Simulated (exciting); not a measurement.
# ZrS2: the Zr L₃ edge from the Bethe–Salpeter equation

Aim: the Zr L₃ absorption edge of ZrS2 with the electron–hole interaction treated explicitly, and what each term of the kernel does.

Calculated with exciting sodium; X-ray absorption, core-level Bethe-Salpeter equation, exchange and statically screened direct term, Tamm-Dancoff, all-electron LAPW+lo LDA.

Report form: the programs' logs are mostly left out.

### Step 1. The starting structure

The structure is trigonal, space group P-3m1 (No. 164). Conventional cell: a = 3.630 Å, b = 3.630 Å, c = 5.850 Å, α = 90.00°, β = 90.00°, γ = 120.00°. Nearest to Zr lie 6 S at 2.55 Å. Nearest to S lie 3 Zr at 2.55 Å. Farther neighbours and most contacts between anions are not listed.

Structure file:

```xyz
3
Lattice="3.6300 0.0000 0.0000 -1.8150 3.1437 0.0000 0.0000 0.0000 5.8500" Properties=species:S:1:pos:R:3 pbc="T T T"
Zr    0.0000    0.0000    0.0000
S     1.8150    1.0479    4.3922
S     0.0000    2.0958    1.4578
```

Differences between curves are given as r.m.s. difference over r.m.s. height.

### Step 2. The self-consistent potential

The species files are the program's own, with muffin-tin radii set in the input.

Contents of input.xml:

```
<input>
  <title>ZrS2</title>
  <structure speciespath="." autormt="false" epslat="1.0e-5">
    <crystal>
      <basevect>6.8597040181 0.0000000000 0.0000000000</basevect>
      <basevect>-3.4298520091 5.9406779420 0.0000000000</basevect>
      <basevect>0.0000000000 0.0000000000 11.0548978270</basevect>
    </crystal>
    <species speciesfile="Zr.xml" rmt="2.300">
      <atom coord="0.0000000000 0.0000000000 0.0000000000"/>
    </species>
    <species speciesfile="S.xml" rmt="2.300">
      <atom coord="0.6666666667 0.3333333333 0.7508000000"/>
      <atom coord="0.3333333333 0.6666666667 0.2492000000"/>
    </species>
  </structure>
  <groundstate do="fromscratch" xctype="LDA_PW" ngridk="5 5 2" rgkmax="7" gmaxvr="14" nempty="8" swidth="0.001" maxscl="100" epsengy="1e-5"/>
</input>
```

Launch:

```bash
OMP_NUM_THREADS=1 mpirun -n 4 exciting
```

Elapsed: 18 s, on 4 MPI ranks of Arm Neoverse V2, shared host.

The warnings file holds hints only, no warning.

The mesh shows a gap of 0.80 eV. Core levels (Dirac, from the valence top):

| atom | level | energy (eV) |
| --- | --- | --- |
| Zr | 2s1/2 | -2459.8 |
| Zr | 2p1/2 | -2252.9 |
| Zr | 2p3/2 | -2167.2 |
| Zr | 3s1/2 | -397.8 |
| Zr | 3p1/2 | -320.8 |
| Zr | 3p3/2 | -307.1 |
| Zr | 3d3/2 | -170.8 |
| Zr | 3d5/2 | -168.3 |

### Step 3. A richer basis for the empty states

Each species file gets more local orbitals, built from u and its energy derivative at 0.15 Ha and u at 0.9 Ha.

input.xml is that of step 2.

Contents of SPECIES.xml, added lines:

```
<lo l="L">  <!-- L = 0, 1, 2 -->
  <wf matchingOrder="0" trialEnergy="0.1500" searchE="false"/>
  <wf matchingOrder="1" trialEnergy="0.1500" searchE="false"/>
  <wf matchingOrder="0" trialEnergy="0.9000" searchE="false"/>
</lo>
```

Launch:

```bash
OMP_NUM_THREADS=1 mpirun -n 4 exciting
```

The job ended after 15 s (4 MPI ranks).

Against the first ground state the total energy moves by -12 meV an atom and the gap by 0.00 eV.

### Step 4. Screening, kernels and BSE for Zr atom 1

The absorber has 6 S at 2.55 Å (octahedral, site symmetry -3m).

Changes to input.xml since step 3:

```diff
@@ -16,3 +16,19 @@
   </structure>
-  <groundstate do="fromscratch" xctype="LDA_PW" ngridk="5 5 2" rgkmax="7" gmaxvr="14" nempty="8" swidth="0.001" maxscl="100" epsengy="1e-5"/>
+  <groundstate do="skip" xctype="LDA_PW" ngridk="5 5 2" rgkmax="7" gmaxvr="14" nempty="8" swidth="0.001" maxscl="100" epsengy="1e-5"/>
+  <xs xstype="BSE" ngridk="5 5 2" ngridq="5 5 2" vkloff="0.097 0.273 0.493" rgkmax="7" nempty="34" gqmax="3" lmaxapwwf="5" lmaxemat="3" broad="0.02903" tevout="true">
+    <energywindow intv="79.232 80.849" points="439"/>
+    <screening screentype="full" nempty="55"/>
+    <BSE xas="true" xasspecies="1" xasatom="1" xasedge="L3" bsetype="singlet" nstlxas="1 30"/>
+    <qpointset>
+      <qpoint>0 0 0</qpoint>
+    </qpointset>
+    <plan>
+      <doonly task="xsgeneigvec"/>
+      <doonly task="writepmatxs"/>
+      <doonly task="scrgeneigvec"/>
+      <doonly task="scrwritepmat"/>
+      <doonly task="screen"/>
+      <doonly task="scrcoulint"/>
+    </plan>
+  </xs>
 </input>
```

Contents of input.xml for the exchange start (cutoff and plan only):

```
  gqmax="2"
  <plan>
    <doonly task="exccoulint"/>
  </plan>
```

Contents of input.xml for the last start (plan only):

```
  <plan>
    <doonly task="bse"/>
  </plan>
```

Launch:

```bash
OMP_NUM_THREADS=1 mpirun -n 4 exciting
OMP_NUM_THREADS=1 mpirun -n 4 exciting
OMP_NUM_THREADS=4 exciting
```

It took 12 min on 4 MPI ranks.

Wall time by task: xsgeneigvec 3.8 s, writepmatxs 5.5 s, scrgeneigvec 2.5 s, scrwritepmat 2.1 s, screen 46 s, scrcoulint 1.9 min, exccoulint 7.4 min, bse 1.9 min.

The Zr L₃ spectrum of Zr atom 1 (energy from the Kohn–Sham onset, core level to the lowest empty state found on the meshes used, 2168.01 eV; the ground-state mesh sets it, and the shifted mesh has its lowest transition 0.04 eV above it; Im ε scaled to the maximum of the singlet run; cut below the end of the band set):

| E (eV) | isotropic | ε ⊥ c | ε ∥ c |
| --- | --- | --- | --- |
| -7.0 | 0.03 | 0.03 | 0.03 |
| -6.5 | 0.03 | 0.03 | 0.03 |
| -6.0 | 0.04 | 0.03 | 0.04 |
| -5.5 | 0.04 | 0.04 | 0.04 |
| -5.0 | 0.05 | 0.05 | 0.05 |
| -4.5 | 0.06 | 0.06 | 0.07 |
| -4.0 | 0.08 | 0.08 | 0.09 |
| -3.5 | 0.11 | 0.11 | 0.12 |
| -3.0 | 0.17 | 0.16 | 0.17 |
| -2.5 | 0.26 | 0.25 | 0.27 |
| -2.0 | 0.44 | 0.43 | 0.47 |
| -1.5 | 0.78 | 0.76 | 0.83 |
| -1.0 | 0.99 | 0.97 | 1.03 |
| -0.5 | 0.77 | 0.77 | 0.76 |
| 0.0 | 0.63 | 0.66 | 0.57 |
| 0.5 | 0.65 | 0.70 | 0.55 |
| 1.0 | 0.70 | 0.73 | 0.62 |
| 1.5 | 0.70 | 0.70 | 0.72 |
| 2.0 | 0.63 | 0.59 | 0.70 |
| 2.5 | 0.44 | 0.41 | 0.50 |
| 3.0 | 0.28 | 0.26 | 0.31 |
| 3.5 | 0.20 | 0.19 | 0.22 |
| 4.0 | 0.16 | 0.16 | 0.17 |
| 4.5 | 0.14 | 0.14 | 0.14 |
| 5.0 | 0.12 | 0.12 | 0.11 |
| 5.5 | 0.11 | 0.11 | 0.10 |
| 6.0 | 0.11 | 0.12 | 0.10 |
| 6.5 | 0.11 | 0.12 | 0.10 |
| 7.0 | 0.12 | 0.12 | 0.10 |
| 7.5 | 0.13 | 0.13 | 0.12 |
| 8.0 | 0.15 | 0.15 | 0.14 |
| 8.5 | 0.16 | 0.17 | 0.15 |
| 9.0 | 0.17 | 0.18 | 0.17 |
| 9.5 | 0.18 | 0.18 | 0.18 |
| 10.0 | 0.17 | 0.17 | 0.19 |
| 10.5 | 0.16 | 0.16 | 0.17 |
| 11.0 | 0.14 | 0.14 | 0.15 |
| 11.5 | 0.13 | 0.13 | 0.13 |
| 12.0 | 0.12 | 0.12 | 0.11 |
| 12.5 | 0.11 | 0.11 | 0.10 |
| 13.0 | 0.10 | 0.10 | 0.10 |
| 13.5 | 0.09 | 0.09 | 0.09 |
| 14.0 | 0.09 | 0.09 | 0.09 |
| 14.5 | 0.08 | 0.08 | 0.08 |
| 15.0 | 0.08 | 0.08 | 0.08 |
| 15.5 | 0.09 | 0.09 | 0.08 |
| 16.0 | 0.10 | 0.10 | 0.09 |
| 16.5 | 0.11 | 0.11 | 0.10 |
| 17.0 | 0.10 | 0.10 | 0.10 |
| 17.5 | 0.09 | 0.09 | 0.10 |
| 18.0 | 0.08 | 0.08 | 0.09 |
| 18.5 | 0.09 | 0.08 | 0.10 |
| 19.0 | 0.09 | 0.08 | 0.10 |
| 19.5 | 0.09 | 0.09 | 0.10 |
| 20.0 | 0.09 | 0.09 | 0.10 |
| 20.5 | 0.09 | 0.09 | 0.09 |
| 21.0 | 0.09 | 0.09 | 0.09 |

Maxima (height): -1.1 eV (1.00), 1.3 eV (0.71) and 9.6 eV (0.18).

The Hamiltonian has 6000 rows. The lowest groups of eigenvalues and the brightest ones, on the scale above (the program counts from the shifted mesh's onset, 0.04 eV higher). Core spinors bring spin-forbidden partners, so dark means forbidden by spin or by symmetry, and the shifted mesh splits states that symmetry would keep together:

| energy (eV) | states within 10 meV | relative strength |
| --- | --- | --- |
| -1.132 | 2 | 1.00 |
| -1.122 | 2 | 0.30 |
| -1.096 | 2 | 0.91 |
| -1.085 | 2 | 0.34 |
| -1.062 | 2 | 0.68 |
| -1.051 | 2 | 0.29 |
| 2.061 | 4 | 0.15 |

### Step 5. Independent particles

Changes to input.xml since step 4:

```diff
@@ -20,3 +20,3 @@
     <screening screentype="full" nempty="55"/>
-    <BSE xas="true" xasspecies="1" xasatom="1" xasedge="L3" bsetype="singlet" nstlxas="1 30"/>
+    <BSE xas="true" xasspecies="1" xasatom="1" xasedge="L3" bsetype="IP" nstlxas="1 30"/>
     <qpointset>
@@ -25,8 +25,3 @@
     <plan>
-      <doonly task="xsgeneigvec"/>
-      <doonly task="writepmatxs"/>
-      <doonly task="scrgeneigvec"/>
-      <doonly task="scrwritepmat"/>
-      <doonly task="screen"/>
-      <doonly task="scrcoulint"/>
+      <doonly task="bse"/>
     </plan>
```

Launch:

```bash
OMP_NUM_THREADS=4 exciting
```

Run time: 1.5 s. Hardware: 4 threads.

Maxima (height): 2.3 eV (0.67), 4.0 eV (0.56), 11.0 eV (0.25) and 17.1 eV (0.16). Against the singlet run the r.m.s. difference is 74 %. Moving the earlier curve by +2.9 eV leaves 28 %. The highest maximum lies at 2.3 eV (0.67), against -1.1 eV (1.00).

### Step 6. Exchange alone

Changes to input.xml since step 5:

```diff
@@ -20,3 +20,3 @@
     <screening screentype="full" nempty="55"/>
-    <BSE xas="true" xasspecies="1" xasatom="1" xasedge="L3" bsetype="IP" nstlxas="1 30"/>
+    <BSE xas="true" xasspecies="1" xasatom="1" xasedge="L3" bsetype="RPA" nstlxas="1 30"/>
     <qpointset>
```

Launch:

```bash
OMP_NUM_THREADS=4 exciting
```

Wall time 1.9 min (4 threads).

Maxima (height): 2.3 eV (0.67), 4.0 eV (0.56), 11.0 eV (0.25) and 17.1 eV (0.16). The spectrum is that of the independent-particle run within 1 %.

### Step 7. Direct term alone

Changes to input.xml since step 6:

```diff
@@ -20,3 +20,3 @@
     <screening screentype="full" nempty="55"/>
-    <BSE xas="true" xasspecies="1" xasatom="1" xasedge="L3" bsetype="RPA" nstlxas="1 30"/>
+    <BSE xas="true" xasspecies="1" xasatom="1" xasedge="L3" bsetype="triplet" nstlxas="1 30"/>
     <qpointset>
```

Launch:

```bash
OMP_NUM_THREADS=4 exciting
```

It took 2.1 min on 4 threads.

Maxima (height): -1.1 eV (1.00), 1.3 eV (0.71) and 9.6 eV (0.18). The spectrum is that of the singlet run within 1 %.

### Step 8. Broadening

Changed against the first singlet run: half width (eV) from 0.79 to 2.37.

Changes to input.xml since step 7:

```diff
@@ -17,6 +17,6 @@
   <groundstate do="skip" xctype="LDA_PW" ngridk="5 5 2" rgkmax="7" gmaxvr="14" nempty="8" swidth="0.001" maxscl="100" epsengy="1e-5"/>
-  <xs xstype="BSE" ngridk="5 5 2" ngridq="5 5 2" vkloff="0.097 0.273 0.493" rgkmax="7" nempty="34" gqmax="3" lmaxapwwf="5" lmaxemat="3" broad="0.02903" tevout="true">
+  <xs xstype="BSE" ngridk="5 5 2" ngridq="5 5 2" vkloff="0.097 0.273 0.493" rgkmax="7" nempty="34" gqmax="3" lmaxapwwf="5" lmaxemat="3" broad="0.08710" tevout="true">
     <energywindow intv="79.232 80.849" points="439"/>
     <screening screentype="full" nempty="55"/>
-    <BSE xas="true" xasspecies="1" xasatom="1" xasedge="L3" bsetype="triplet" nstlxas="1 30"/>
+    <BSE xas="true" xasspecies="1" xasatom="1" xasedge="L3" bsetype="singlet" nstlxas="1 30"/>
     <qpointset>
```

Launch:

```bash
OMP_NUM_THREADS=4 exciting
```

Wall time 2.1 min (4 threads).

Against the singlet run the r.m.s. difference is 38 %. The highest maximum lies at -0.2 eV (0.49), against -1.1 eV (1.00). Only the width of each line changes; the area stays. A table step wider than the lines misses their tops.

| E (eV) | first run | this run |
| --- | --- | --- |
| -11.0 | 0.01 | 0.03 |
| -10.0 | 0.01 | 0.04 |
| -9.0 | 0.02 | 0.04 |
| -8.0 | 0.02 | 0.05 |
| -7.0 | 0.03 | 0.07 |
| -6.0 | 0.04 | 0.09 |
| -5.0 | 0.05 | 0.12 |
| -4.0 | 0.08 | 0.18 |
| -3.0 | 0.17 | 0.26 |
| -2.0 | 0.44 | 0.38 |
| -1.0 | 0.99 | 0.47 |
| 0.0 | 0.63 | 0.49 |
| 1.0 | 0.70 | 0.46 |
| 2.0 | 0.63 | 0.41 |
| 3.0 | 0.28 | 0.32 |
| 4.0 | 0.16 | 0.24 |
| 5.0 | 0.12 | 0.19 |
| 6.0 | 0.11 | 0.17 |
| 7.0 | 0.12 | 0.16 |
| 8.0 | 0.15 | 0.15 |
| 9.0 | 0.17 | 0.15 |
| 10.0 | 0.17 | 0.15 |
| 11.0 | 0.14 | 0.14 |
| 12.0 | 0.12 | 0.12 |
| 13.0 | 0.10 | 0.11 |
| 14.0 | 0.09 | 0.10 |
| 15.0 | 0.08 | 0.10 |
| 16.0 | 0.10 | 0.10 |
| 17.0 | 0.10 | 0.09 |
| 18.0 | 0.08 | 0.09 |
| 19.0 | 0.09 | 0.09 |
| 20.0 | 0.09 | 0.08 |
| 21.0 | 0.09 | 0.08 |

### Step 9. Shipped basis

Changed against the first singlet run: added local orbitals (Ha) from 0.9 to none.

Changes to input.xml since step 8:

```diff
@@ -17,4 +17,4 @@
   <groundstate do="skip" xctype="LDA_PW" ngridk="5 5 2" rgkmax="7" gmaxvr="14" nempty="8" swidth="0.001" maxscl="100" epsengy="1e-5"/>
-  <xs xstype="BSE" ngridk="5 5 2" ngridq="5 5 2" vkloff="0.097 0.273 0.493" rgkmax="7" nempty="34" gqmax="3" lmaxapwwf="5" lmaxemat="3" broad="0.08710" tevout="true">
-    <energywindow intv="79.232 80.849" points="439"/>
+  <xs xstype="BSE" ngridk="5 5 2" ngridq="5 5 2" vkloff="0.097 0.273 0.493" rgkmax="7" nempty="34" gqmax="3" lmaxapwwf="5" lmaxemat="3" broad="0.02903" tevout="true">
+    <energywindow intv="79.233 80.849" points="439"/>
     <screening screentype="full" nempty="55"/>
@@ -25,3 +25,8 @@
     <plan>
-      <doonly task="bse"/>
+      <doonly task="xsgeneigvec"/>
+      <doonly task="writepmatxs"/>
+      <doonly task="scrgeneigvec"/>
+      <doonly task="scrwritepmat"/>
+      <doonly task="screen"/>
+      <doonly task="scrcoulint"/>
     </plan>
```

Contents of input.xml for the exchange start (cutoff and plan only):

```
  gqmax="2"
  <plan>
    <doonly task="exccoulint"/>
  </plan>
```

Contents of input.xml for the last start (plan only):

```
  <plan>
    <doonly task="bse"/>
  </plan>
```

Launch:

```bash
OMP_NUM_THREADS=1 mpirun -n 4 exciting
OMP_NUM_THREADS=1 mpirun -n 4 exciting
OMP_NUM_THREADS=4 exciting
```

Elapsed: 10 min, on 4 MPI ranks.

The spectrum differs from the singlet run by 4 % r.m.s. 

| E (eV) | first run | this run |
| --- | --- | --- |
| -7.0 | 0.03 | 0.02 |
| -6.0 | 0.04 | 0.03 |
| -5.0 | 0.05 | 0.05 |
| -4.0 | 0.08 | 0.08 |
| -3.0 | 0.17 | 0.16 |
| -2.0 | 0.44 | 0.42 |
| -1.0 | 0.99 | 0.97 |
| 0.0 | 0.63 | 0.62 |
| 1.0 | 0.70 | 0.68 |
| 2.0 | 0.63 | 0.62 |
| 3.0 | 0.28 | 0.28 |
| 4.0 | 0.16 | 0.16 |
| 5.0 | 0.12 | 0.12 |
| 6.0 | 0.11 | 0.11 |
| 7.0 | 0.12 | 0.11 |
| 8.0 | 0.15 | 0.14 |
| 9.0 | 0.17 | 0.16 |
| 10.0 | 0.17 | 0.16 |
| 11.0 | 0.14 | 0.14 |
| 12.0 | 0.12 | 0.11 |
| 13.0 | 0.10 | 0.09 |
| 14.0 | 0.09 | 0.08 |
| 15.0 | 0.08 | 0.07 |
| 16.0 | 0.10 | 0.09 |
| 17.0 | 0.10 | 0.09 |
| 18.0 | 0.08 | 0.07 |
| 19.0 | 0.09 | 0.07 |
| 20.0 | 0.09 | 0.08 |
| 21.0 | 0.09 | 0.08 |

### Step 10. The levels of theory side by side

| level | curve passes 0.15 (eV) | highest maximum (eV) | its height |
| --- | --- | --- | --- |
| IP | -0.5 | 2.3 | 0.67 |
| RPA | -0.5 | 2.3 | 0.67 |
| direct only | -3.1 | -1.1 | 1.00 |
| singlet | -3.1 | -1.1 | 1.00 |

| E (eV) | IP | RPA | direct only | singlet |
| --- | --- | --- | --- | --- |
| -7.0 | 0.01 | 0.01 | 0.03 | 0.03 |
| -6.0 | 0.01 | 0.01 | 0.04 | 0.04 |
| -5.0 | 0.02 | 0.02 | 0.05 | 0.05 |
| -4.0 | 0.02 | 0.02 | 0.08 | 0.08 |
| -3.0 | 0.04 | 0.03 | 0.17 | 0.17 |
| -2.0 | 0.05 | 0.05 | 0.45 | 0.44 |
| -1.0 | 0.10 | 0.10 | 0.99 | 0.99 |
| 0.0 | 0.24 | 0.24 | 0.63 | 0.63 |
| 1.0 | 0.45 | 0.45 | 0.69 | 0.70 |
| 2.0 | 0.63 | 0.63 | 0.63 | 0.63 |
| 3.0 | 0.57 | 0.57 | 0.28 | 0.28 |
| 4.0 | 0.56 | 0.56 | 0.16 | 0.16 |
| 5.0 | 0.43 | 0.43 | 0.12 | 0.12 |
| 6.0 | 0.25 | 0.25 | 0.11 | 0.11 |
| 7.0 | 0.18 | 0.18 | 0.11 | 0.12 |
| 8.0 | 0.17 | 0.17 | 0.15 | 0.15 |
| 9.0 | 0.19 | 0.19 | 0.17 | 0.17 |
| 10.0 | 0.22 | 0.22 | 0.17 | 0.17 |
| 11.0 | 0.25 | 0.25 | 0.14 | 0.14 |
| 12.0 | 0.22 | 0.22 | 0.12 | 0.12 |
| 13.0 | 0.18 | 0.18 | 0.10 | 0.10 |
| 14.0 | 0.14 | 0.14 | 0.09 | 0.09 |
| 15.0 | 0.12 | 0.12 | 0.08 | 0.08 |
| 16.0 | 0.12 | 0.12 | 0.10 | 0.10 |
| 17.0 | 0.16 | 0.16 | 0.10 | 0.10 |
| 18.0 | 0.13 | 0.13 | 0.08 | 0.08 |
| 19.0 | 0.12 | 0.13 | 0.09 | 0.09 |
| 20.0 | 0.13 | 0.13 | 0.09 | 0.09 |
| 21.0 | 0.14 | 0.14 | 0.09 | 0.09 |

### Step 11. Outcome

| Item | Value |
| --- | --- |
| absorber and edge | Zr L₃, atom 1 |
| surroundings | 6 S at 2.55 Å (octahedral, site symmetry -3m) |
| first bright state | -1.13 eV from the Kohn–Sham onset, on this mesh |
| highest maximum | -1.1 eV |
| cost of the BSE run | 12 min on 4 MPI ranks of Arm Neoverse V2, shared host; the last task ran on as many threads |

Is a core exciton bound? Yes on this mesh: the first bright state (over 5 % of the brightest) lies at -1.13 eV from the Kohn–Sham onset. Changing the half width (eV) from 0.79 to 2.37 alters the spectrum by 38 % r.m.s. Changing the added local orbitals (Ha) from 0.9 to none alters the spectrum by 4 % r.m.s. Exchange alone changes the independent-particle spectrum by 0.1 % r.m.s. Leaving exchange out of the full kernel changes the spectrum by 0.1 % r.m.s. A mesh of 50 points doesn't converge binding energies, and fine structure above the first lines is partly noise of the mesh. The kernel cutoff is low for a compact core orbital, so the effect of exchange is a lower bound. The zero comes from the unshifted 5×5×2 ground-state mesh; it is exact only where the band minimum lies on that mesh. The conduction states carry no spin here, so the exchange coupling to the spinor core hole is only partly held. This core level is treated alone, with no coupling to its spin–orbit partner. The Kohn–Sham onset, 2168 eV, is no photon energy (tabulated edge of the element: 2223 eV): the scale needs a rigid shift. No quasiparticle correction widens the gap or stretches the bands. Vibrations and energy-dependent lifetimes are left out. The structure is a published determination, not relaxed.

[Logs are printed without paths, hosts, clocks, repeated set-up lines and the standing remarks that a program may print on its own settings, such as how far it seeks lower states.]

[Hosts, paths, dates, database ids (printed as entryN), source tags and the programs' standing remarks are cut or masked in the printed files.]
